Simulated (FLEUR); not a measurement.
# Magnetic state of Mn3ZnC from several starts, part 2 of 2

Does Mn3ZnC prefer parallel or opposed moments?

FLEUR MaX-R8.1; PBE; all-electron FLAPW, Dirac cores, scalar-relativistic bands.

So far. Step 2 (Run 1 (ferro +++)): After 28 cycles the largest moment stands at 2.39 μB. Step 3 (Run 2 (ferri ++-)): It lies 70.8 meV a seeded atom over the first start, and its largest moment is 2.58 μB against 2.39 μB.

**4. Start 3: no spin polarisation**

A spinless run gives the zero against which the gain from the moments is read.

inp.xml reads:

```
<?xml version="1.0" encoding="UTF-8" standalone="no"?>
<fleurInput fleurInputVersion="0.39">
   <comment>
      Mn3ZnC
   </comment>
   <calculationSetup>
      <cutoffs Kmax="4.4" Gmax="13.2" GmaxXC="13.2" numbands="0"/>
      <scfLoop itmax="90" minDistance="0.00002" maxIterBroyd="15" imix="Anderson" alpha="0.05" precondParam="0.0" spinf="2.0" sdNocoIR="T"/>
      <coreElectrons ctail="T" frcor="F" kcrel="0" coretail_lmax="0"/>
      <xcFunctional name="pbe" relativisticCorrections="F"/>
      <magnetism jspins="1"/>
      <soc l_soc="F" theta="0.0" phi="0.0" spav="F"/>
      <expertModes spex="0" secvar="F"/>
      <geometryOptimization l_f="F" forcealpha="1.0" forcemix="BFGS" epsdisp="0.00001" epsforce="0.00001"/>
      <ldaU l_linMix="F" mixParam="0.05" spinf="1.0"/>
   </calculationSetup>
   <cell>
      <bzIntegration valenceElectrons="61.0" mode="hist" fermiSmearingEnergy="0.00183747">
         <kPointListSelection listName="default-1"/>
         <xi:include xmlns:xi="http://www.w3.org/2001/XInclude" href="kpts.xml"> </xi:include>
      </bzIntegration>
      <xi:include xmlns:xi="http://www.w3.org/2001/XInclude" href="sym.xml"> </xi:include>
      <bulkLattice scale="1.0">
         <bravaisMatrix>
            <row-1>    7.3237035157539099     0.0000000000000000     0.0000000000000000</row-1>
            <row-2>    0.0000000000000000     7.3237035157539099     0.0000000000000000</row-2>
            <row-3>    0.0000000000000000     0.0000000000000000     7.3237035157539099</row-3>
         </bravaisMatrix>
      </bulkLattice>
   </cell>
   <atomSpecies>
      <species name="Manganese (Mn)" element="Mn" atomicNumber="25">
         <mtSphere radius="2.28" gridPoints="753" logIncrement="0.016"/>
         <atomicCutoffs lmax="8" lnonsphr="6"/>
         <electronConfig flipSpins="F">
            <coreConfig>(1s1/2) (2s1/2) (2p1/2) (2p3/2)</coreConfig>
            <valenceConfig>(3s1/2) (3p1/2) (3p3/2) (4s1/2) (3d3/2) (3d5/2)</valenceConfig>
            <stateOccupation state="(3d3/2)" spinUp="1.000000" spinDown="1.000000"/>
            <stateOccupation state="(3d5/2)" spinUp="1.500000" spinDown="1.500000"/>
         </electronConfig>
         <energyParameters s="4" p="4" d="3" f="4"/>
         <lo type="SCLO" l="0" n="3" eDeriv="0"/>
         <lo type="SCLO" l="1" n="3" eDeriv="0"/>
      </species>
      <species name="Zinc (Zn)" element="Zn" atomicNumber="30">
         <mtSphere radius="2.77" gridPoints="915" logIncrement="0.014"/>
         <atomicCutoffs lmax="10" lnonsphr="8"/>
         <electronConfig flipSpins="F">
            <coreConfig>(1s1/2) (2s1/2) (2p1/2) (2p3/2) (3s1/2) (3p1/2) (3p3/2)</coreConfig>
            <valenceConfig>(4s1/2) (3d3/2) (3d5/2)</valenceConfig>
         </electronConfig>
         <energyParameters s="4" p="4" d="3" f="4"/>
      </species>
      <species name="Carbon (C)" element="C" atomicNumber="6">
         <mtSphere radius="1.29" gridPoints="427" logIncrement="0.024"/>
         <atomicCutoffs lmax="6" lnonsphr="4"/>
         <electronConfig flipSpins="F">
            <coreConfig>(1s1/2)</coreConfig>
            <valenceConfig>(2s1/2) (2p1/2) (2p3/2)</valenceConfig>
            <stateOccupation state="(2p1/2)" spinUp="0.333333" spinDown="0.333333"/>
            <stateOccupation state="(2p3/2)" spinUp="0.666667" spinDown="0.666667"/>
         </electronConfig>
         <energyParameters s="2" p="2" d="3" f="4"/>
      </species>
   </atomSpecies>
   <atomGroups>
      <atomGroup species="Manganese (Mn)">
         <relPos label="                   1">.0000000000 1.000/2.000 1.000/2.000</relPos>
         <relPos label="                   2">1.000/2.000 1.000/2.000 .0000000000</relPos>
         <relPos label="                   3">1.000/2.000 .0000000000 1.000/2.000</relPos>
         <force calculate="T" relaxXYZ="TTT"/>
      </atomGroup>
      <atomGroup species="Zinc (Zn)">
         <relPos label="                   4">.0000000000 .0000000000 .0000000000</relPos>
         <force calculate="T" relaxXYZ="TTT"/>
      </atomGroup>
      <atomGroup species="Carbon (C)">
         <relPos label="                   5">1.000/2.000 1.000/2.000 1.000/2.000</relPos>
         <force calculate="T" relaxXYZ="TTT"/>
      </atomGroup>
   </atomGroups>
   <output dos="F" band="F" slice="F">
      <bandDOS minEnergy="-.5*Htr" maxEnergy="0.5*Htr" sigma="0.015" storeEVData="T"/>
      <plotting iplot="0" polar="F">
         <plot TwoD="T" vec1="  1.0  0.0  0.0" vec2="  0.0  1.0  0.0" vec3="  0.0  0.0  1.0" zero="  0.0  0.0  0.0" file="plot"/>
      </plotting>
      <moessbauerParams electricFieldGradient="F" isomerShift="F" coreHyperfine="F" valenceHyperfine="F"/>
   </output>
</fleurInput>
```

crystal.txt reads:

```
Mn3ZnC
&input film=F cartesian=F /
3.87553700000  0.00000000000  0.00000000000
0.00000000000  3.87553700000  0.00000000000
0.00000000000  0.00000000000  3.87553700000
1.8897261246
1.0 1.0 1.0

5
25 0.00000000000  0.50000000000  0.50000000000
25 0.50000000000  0.50000000000  0.00000000000
25 0.50000000000  0.00000000000  0.50000000000
30 0.00000000000  0.00000000000  0.00000000000
6 0.50000000000  0.50000000000  0.50000000000

&kpt div1=8 div2=8 div3=8 gamma=T /
```

The run is started by

```
OMP_NUM_THREADS=1 inpgen -f crystal.txt > inpgen.log  # inp.xml is then edited as shown
OMP_NUM_THREADS=1 mpirun -n 4 fleur_MPI > fleur.log
```

The program printed:

```text
[banner, memory and clock lines left out]
Welcome to FLEUR        (www.flapw.de)
      MaX-Release 8.1          (www.max-centre.eu)

 ========== k-point set info ==========
 Selected k-point list: default-1
 k-point list type: mesh
 0 x 0 x 0
 Number of k points: 36

 [... set-up left out ...]
 Iteration:     1   Distance:      27.92617019 me/bohr^3
 Iteration:     2   Distance:      22.54426634 me/bohr^3
 Iteration:     3   Distance:      11.98623962 me/bohr^3
 Iteration:     4   Distance:       8.71627384 me/bohr^3
 Iteration:     5   Distance:       6.00924669 me/bohr^3
[...]
<FermiEnergy value="0.3882802558" units="Htr"/>
         [... left out ...]
         <totalEnergy value="    -5310.1650602167" units="Htr">
            <sumOfEigenvalues value="    -3054.0985317485">
               <coreElectrons value="-3023.0678416268"/>
               <valenceElectrons value="-31.0306901218"/>
            </sumOfEigenvalues>
         [... left out ...]
            <freeEnergy value="-5310.1678995163"/>
            <extrapolationTo0K value="-5310.1664798665"/>
         </totalEnergy>
         <densityConvergence units="me/bohr^3">
            <chargeDensity spin="1" distance="0.0000189938"/>
         </densityConvergence>
      </iteration>
```

Elapsed: 33 s, on 4 MPI ranks of Arm Neoverse V2, shared host; peak memory 0.25 GiB; 2.2 min of CPU time.

This step gave:

```
free energy                                                       : -144497.0297 eV
program's band gap on this mesh (in a metal only a level spacing) : 0.001740 eV
final state                                                       : non-magnetic (no spin polarisation)
```

It lies 296 meV a seeded atom over the first start.

**5. Ranking**

Free energies are divided by the number of seeded atoms.

Orders:

| start | final state | typed order kept | energy over the lowest (meV a seeded atom) | largest sphere moment (μB) | net moment (μB a primitive cell) | mesh matched | CPU time (s) |
| --- | --- | --- | --- | --- | --- | --- | --- |
| ferro +++ | ferromagnetic, with opposed induced moments | yes | 0 | 2.391 | 6.97 | yes | 305.7 |
| ferri ++- | ferrimagnetic | yes | 70.77 | 2.575 | 0.8148 | yes | 1253 |
| no spin polarisation | non-magnetic | - | 296.3 | 0 | 0 | yes | 130.2 |

**6. Results**

| Quantity | Value |
| --- | --- |
| lowest state found | ferromagnetic (typed ferro +++) |
| largest site spin moment | 2.39 μB |
| next finished state | ferrimagnetic, 70.8 meV a seeded atom higher |
| energy gained by spin polarisation | 296 meV a seeded atom |

What this shows: The lowest state found is ferromagnetic, reached from the start ferro +++, with moments up to 2.39 μB. The next finished state costs 71 meV a seeded atom. Forming the largest moments gains far more than ordering them, so they should outlast the ordering temperature. Only 3 starts were tried; other patterns of signs, canted and longer-period orders were not.

[Logs and program files are shortened in this print: banners, set-up blocks, solver, clock and traceback lines can be left out without a mark of their own.]

[Logs are printed without paths, hosts, clocks, repeated set-up lines and the standing remarks that a program may print on its own settings, such as how far it seeks lower states.]

[Hosts, paths, dates, database ids (printed as entryN), source tags and the programs' standing remarks are cut or masked in the printed files.]

[Where a cell is said to come from a database of computed structures, the database is the Materials Project.]
